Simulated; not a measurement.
# C (Fd-3m): Cr_C, q = −1, part 2 of 2

Wanted: the geometry of Cr_C at charge −1 in C (Fd-3m), and the states that it brings. We take a cell of 128 host atoms with 1 C taken out and 1 Cr put in.

Plane-wave PAW DFT, PBEsol; relaxation and single points of a defect supercell at fixed charge in a uniform background.

So far: Set-up; Geometry, PBEsol.

### 3. Single point

Level of this step: plane-wave PAW DFT, PBEsol; single point of a charged defect supercell on the structure relaxed with PBEsol; PAW set soft_1.

Defect states can disperse in a cell of this size, so the energy is taken again at a 2×2×2 shifted mesh, on the relaxed structure. This run also reports how far each state near the gap is spread, and the spin density at the nuclei.

The sampling is now a 2×2×2 shifted mesh.

qm1_M1.point/input.yaml

```yaml
crystal:
  checkpoint: "../qm1_M1.relax.run"
  host: checkpoint
total_charge: -1
basis:
  ecutwfc: 420
  xc_grid: 2
hamiltonian:
  xc: pbesol
  pseudopotentials: { kind: paw, paw: { folder: soft_1 }, xc_functional: pbe }
kpoints:
  mp_grid: { grid: [2, 2, 2], shift: [0.5, 0.5, 0.5] }
magnetization:
  spin_polarized: true
  initial_magnetization: 1
  spin_locking: { lock_magnetization: hard }
scf:
  occupations: { method: fermi_dirac, width: 0.01 }
  max_iter: 80
output:
  forces: true
  eigenvalues: true
  charged_corrections:
    epsilon: 5.87
    static_epsilon: 5.87
    defect_position: [0.5, 0.5, 0.5]
  eigenstates: { localisation: true }
  populations: true
  efg: {}
checkpoint:
  read: "../qm1_M1.relax.run"
  write: "../qm1_M1.point.run"
  compress: false
  write_wavefunctions: false
  write_every: 100000
```

Started as:

```
dft run input.yaml --threads 4 --pin off --max-ram 7536MiB --backend cpu --events-out ev --progress --plain --runs-dir out
```

Numbers of over 12 decimals in the logs are rounded to 6 here.

The log of the run:

```text
[...]
crystal.checkpoint: the structure is that of <dir>, a `relax` run, at its step 7: its result, under pbesol at a charge of -1 e; 128 atoms read, 0 with a starting moment; crystal.structure_sha256 for this input is
[...]
Crystal: 128 atoms, lattice volume = 718.100 Å³
Basis set: ecut = 420 eV, 14163 PW (Γ), exchange–correlation on 144×144×144 points (8 copies of the dense FFT grid, shifted against one another)
Bands: 390, of which v1, the nominal top of the filled ones, is band 262 counted from 1 (261 counted from 0)
Symmetry: 1 space group operations
[...]
k-points: 4 of 8 (time reversal used)
[...]
Stability of the state it starts from, as read at its close in the collinear treatment: not read negative (Ritz values of 1 − χ₀K, real part plus size of imaginary part, from 0.64 to 1.1, by its mixing steps under no symmetry); [...]
Starting moments: Σ|m| = 1 μB on 128 of 128 sites; this step starts from the density that it was given
[...]
iter 1 solved again at ethr=1.45e-5 eV; its pass at ethr=3.10e-3 eV (dr2=7.59e-2 eV) is discarded
[...]
SCF iter  11: F=-34651.482864 eV  HF=-34651.482864 eV  |F-HF|=1.46e-11  |Δ(HF+E_count)|=  2.91e-11  Δρ=2.29e-8 (↑2.27e-8 ↓2.29e-8)  dr2=1.20e-11  dr2_m=2.95e-13  M=1.000 μB ∫|m|=1.217 μB  ethr=1.00e-12  ⟨swp⟩=1.0  Hψ=6457  notcnv=0
SCF 1 converged in 11 iterations: F = -34651.482864 eV  dr2 = 1.20e-11
[...]
SCF converged after 11 iterations
[...]
an eigenvalue changed by more than its tolerance at an iteration that met the thresholds in force, so the SCF went on 2 times: the last check was not made
the last check of whether an eigenvalue changes by more than its tolerance under the output density was not made (no_room)
Magnetization: 1.0000 μB (262.0000 up, 261.0000 down)
Absolute magnetization: 1.2176 μB (∫|ρ↑−ρ↓|, with the PAW one-centre terms)
[...]
Per-site moments (μB) at R_I (Å): [(-7.844663075472741e-6, 0.634548), (-6.952199540381855e-5, 0.634191), (-7.531134350061452e-5, 0.634191), [... 125 left out ...]
Free energy (F): -34651.482864 eV
[...]
Internal energy: -34651.480062 eV  (E = F + TS)
E sigma→0 (E₀):  -34651.481463 eV
Entropy (-TS):   -0.002803 eV (-0.022 meV/atom)
Fermi energy:    17.004874 (↑ 17.094363, ↓ 17.004874) eV
[...]
--- Forces (eV/Å), atoms counted from 1 ---
  atom   1  C      0.03166734     0.03284956     0.03265511
  atom   2  C     -0.03220458    -0.03370421    -0.02649981
  [... 51 atoms left out ...]
  atom  54  C     -0.13121980     0.09586104    -0.09144962
  [... 6 atoms left out ...]
  atom  61  C      0.26579637    -0.16615945    -0.11950329
  [... 16 atoms left out ...]
  atom  78  C      0.09552781    -0.12870704    -0.09173657
  [... 4 atoms left out ...]
  atom  83  C     -0.07818646    -0.07957713     0.14305816
  atom  84  C     -0.02024380    -0.01723339    -0.16291324
  atom  85  Cr     0.10181893     0.10605364     0.25103603
  atom  86  C     -0.13863254    -0.13774713    -0.06894285
  atom  87  C      0.17749437     0.17753259     0.02053689
  [... 21 atoms left out ...]
  atom 109  C     -0.16466777     0.26400772    -0.11896630
  [... 5 atoms left out ...]
  atom 115  C     -0.00681108    -0.05322700     0.06144209
  [... 13 atoms left out ...]
  max |Σ_I F_I| component: 6.45e-7 eV/Å
--- PAW observables at the nuclei: V_zz in 10²¹ V/m², potentials from the cell's mean, atoms counted from 1 ---
  [... 106 lines on atoms farther from the defect left out ...]
  atom  54  C  V_zz =    -4.476541   η = 0.0040   by run symmetry: allowed
            electrostatic potential = -421.600033 V   contact ρ = 860.081932 e/Å³   contact ρ_s (e/Å³): all electrons -0.078698, valence -0.100041
  [... 12 lines on atoms farther from the defect left out ...]
  atom  61  C  V_zz =    -0.628952   η = 0.0781   by run symmetry: allowed
[...]
atom  78  C  V_zz =    -4.475282   η = 0.0041   by run symmetry: allowed
[...]
atom  83  C  V_zz =    -0.621935   η = 0.0131   by run symmetry: allowed
[...]
atom  84  C  V_zz =    -4.445910   η = 0.0183   by run symmetry: allowed
[...]
atom  85  Cr V_zz =    +1.929382   η = 0.0905   by run symmetry: allowed
[...]
atom  86  C  V_zz =    -4.430409   η = 0.0099   by run symmetry: allowed
[...]
atom  87  C  V_zz =    -0.643979   η = 0.0180   by run symmetry: allowed
[...]
atom 109  C  V_zz =    -0.629030   η = 0.0773   by run symmetry: allowed
[...]
atom 115  C  V_zz =    -0.686240   η = 0.0879   by run symmetry: allowed
[...]
--- Charged-cell corrections in eV (Makov–Payne, q = -1.000 e, ε = 5.870) ---
[...]
E_corr1          = +0.395605  (monopole, q²α_M/2εL)
[...]
--- Band table (eV; the first three rows and the last of 8) ---
[...]
[... further k-points left out ...]
--- Löwdin populations: 128 sites ---
  site symbol       q [e]    m [muB]
     0      C      3.9923    -0.0000
     1      C      3.9925    -0.0002
  [... 51 atoms left out ...]
    53      C      4.1686    -0.0265
  [... 6 atoms left out ...]
    60      C      3.9946     0.0128
  [... 16 atoms left out ...]
    77      C      4.1686    -0.0265
  [... 4 atoms left out ...]
    82      C      3.9948     0.0136
    83      C      4.1706    -0.0265
    84     Cr     13.5513     1.0194
    85      C      4.1714    -0.0262
    86      C      3.9948     0.0132
  [... 21 atoms left out ...]
   108      C      3.9946     0.0128
  [... 5 atoms left out ...]
   114      C      3.9978     0.0085
  [... 13 atoms left out ...]
  spilling = 0.003305 (of n_electrons = 523.000000)
```

The job ended after 5.3 min (4 threads of Arm Neoverse V1, shared host; peak memory 5.7 GiB; 20 min of CPU time).

The column dr2 measures how far the density is from self-consistency, as an energy; F and HF (Harris–Foulkes) agree once it is small.

Under PBEsol at a 2×2×2 shifted mesh the largest force component on this structure is 0.27 eV/Å, so it isn't at rest in these settings.

States next to the filling edge at the first k-point, on the run's own zero (eigenstates.tsv). The participation number counts the atoms that a state is spread over, of 128; bands count from 0.

```csv
spin,band,energy (eV),occupation,participation,largest share on,share
down,256,13.174,1.00,59.9,C84,0.07
down,257,13.635,1.00,8.3,C86,0.25
down,258,13.772,1.00,13.5,Cr85,0.21
down,259,13.794,1.00,14.0,Cr85,0.21
down,260,16.916,1.00,2.5,Cr85,0.63
down,261,16.973,0.96,2.5,Cr85,0.63
down,262,18.158,0.00,43.0,Cr85,0.12
down,263,18.164,0.00,76.1,Cr85,0.07
down,264,18.164,0.00,73.2,Cr85,0.08
down,265,18.272,0.00,113.9,Cr85,0.03
down,266,18.276,0.00,114.3,Cr85,0.02
up,256,13.131,1.00,40.5,Cr85,0.09
up,257,13.511,1.00,9.0,C86,0.23
up,258,13.661,1.00,17.5,Cr85,0.19
up,259,13.676,1.00,17.7,Cr85,0.19
up,260,15.946,1.00,2.0,Cr85,0.70
up,261,16.180,1.00,2.1,Cr85,0.69
up,262,18.058,0.00,19.0,Cr85,0.20
up,263,18.100,0.00,49.4,Cr85,0.11
up,264,18.103,0.00,45.0,Cr85,0.12
up,265,18.257,0.00,119.7,Cr85,0.01
up,266,18.264,0.00,119.8,Cr85,0.01
```

Valence electrons by atom (Löwdin), nearest atoms first, with the excess over far atoms of the same element, which can also hold differences between inequivalent host sites (the log counts sites from 0):

```csv
atom,distance from the centre (Å),electrons,excess
Cr85,0.01,13.551,-
C84,1.76,4.171,0.178
C78,1.77,4.169,0.176
C86,1.77,4.171,0.179
C54,1.77,4.169,0.176
C109,2.54,3.995,0.002
C83,2.54,3.995,0.002
C87,2.54,3.995,0.002
```

The largest moments in the atoms' spheres: Cr85 0.69, C84 -0.01, C54 -0.01, C78 -0.01, C86 -0.01, C83 0.01 μB.

Isotropic hyperfine couplings from the contact spin densities (Fermi contact term with core polarisation, no dipolar part), the largest:

```csv
atom,isotope,distance from the centre (Å),contact spin density (e/Å³),A (MHz)
C87,13C,2.54,0.124,20.7
C83,13C,2.54,0.120,20.0
C61,13C,2.55,0.107,17.8
C109,13C,2.54,0.107,17.8
Cr85,53Cr,0.01,-0.442,16.6
C86,13C,1.77,-0.0811,-13.5
C84,13C,1.76,-0.0805,-13.4
C78,13C,1.77,-0.0788,-13.1
C54,13C,1.77,-0.0787,-13.1
C93,13C,2.56,0.0619,10.3
```

From the caveats of place-levels on the PBEsol run of this state at a 2×2×2 shifted mesh, each cut to its opening words:

- charge −1 (1 μB): its alignment with the host at atomic sites is doubtful: the mean over the far sites moves by +0.0516 eV from their farther parts to their nearer, more than [...]

### 4. Summary of results

| Property | Result |
| --- | --- |
| charge | −1 |
| total moment | 1.00 μB, locked in the input |
| energy gained in the first finished relaxation of this state as set up | 14.27 eV, from the randomly displaced start |
| largest displacement from the ideal sites | 0.23 Å |
| neighbours of Cr85 | C 1.76, C 1.76, C 1.77, C 1.77, C 2.54, C 2.54, C 2.54, C 2.54, C 2.55, C 2.55, C 2.55, C 2.55, C 2.56, C 2.56 Å |
| correction by place-levels, image charge and alignment (PBEsol) | 0.16 eV |
| move of Cr85 off its site | 0.01 Å |
| states at the filling edge | filled in part |
| largest moment in an atom's sphere | 0.69 μB on Cr85 |

What this shows: At charge −1 the cell relaxes by 14.27 eV from its start (a figure that depends in part on that start) in its first finished relaxation; after the last one (PBEsol) atoms stand up to 0.23 Å from the ideal sites. place-levels (PBEsol) holds charge −1 at 1 μB, and puts (0/−1) at 3.26 eV above the valence top, with a gap of 4.02 eV. The energy fell by 14.270 eV from the randomly displaced start; against the sites as typed, C54 ends farthest off, by 0.23 Å, once the mean shift is taken out. Against a neutral run at the same places, place-levels reads the difference in charge as narrow (1.02 Å where it is widest against the cell, wide from 1.42 Å); the carrier so read can be that of either run. Under PBEsol at a 2×2×2 shifted mesh, some levels at the filling edge are filled in part, under a smearing of 0.01 eV. Keep in mind: PBEsol makes the gap too small and tends to spread out bound carriers; force components of up to 0.27 eV/Å remain in a run at the final settings.

[Logs are printed without paths, hosts, clocks, repeated set-up lines and the standing remarks that a program may print on its own settings, such as how far it seeks lower states.]

[Hosts, paths, dates, database ids (printed as entryN), source tags and the programs' standing remarks are cut or masked in the printed files.]

[A defect's name tells the site on which it was built; relaxed atoms can leave that site.]

[For some hosts the program warned that the k-mesh of the response run may be too coarse for force constants and the static dielectric constant; such warnings are not shown here.]
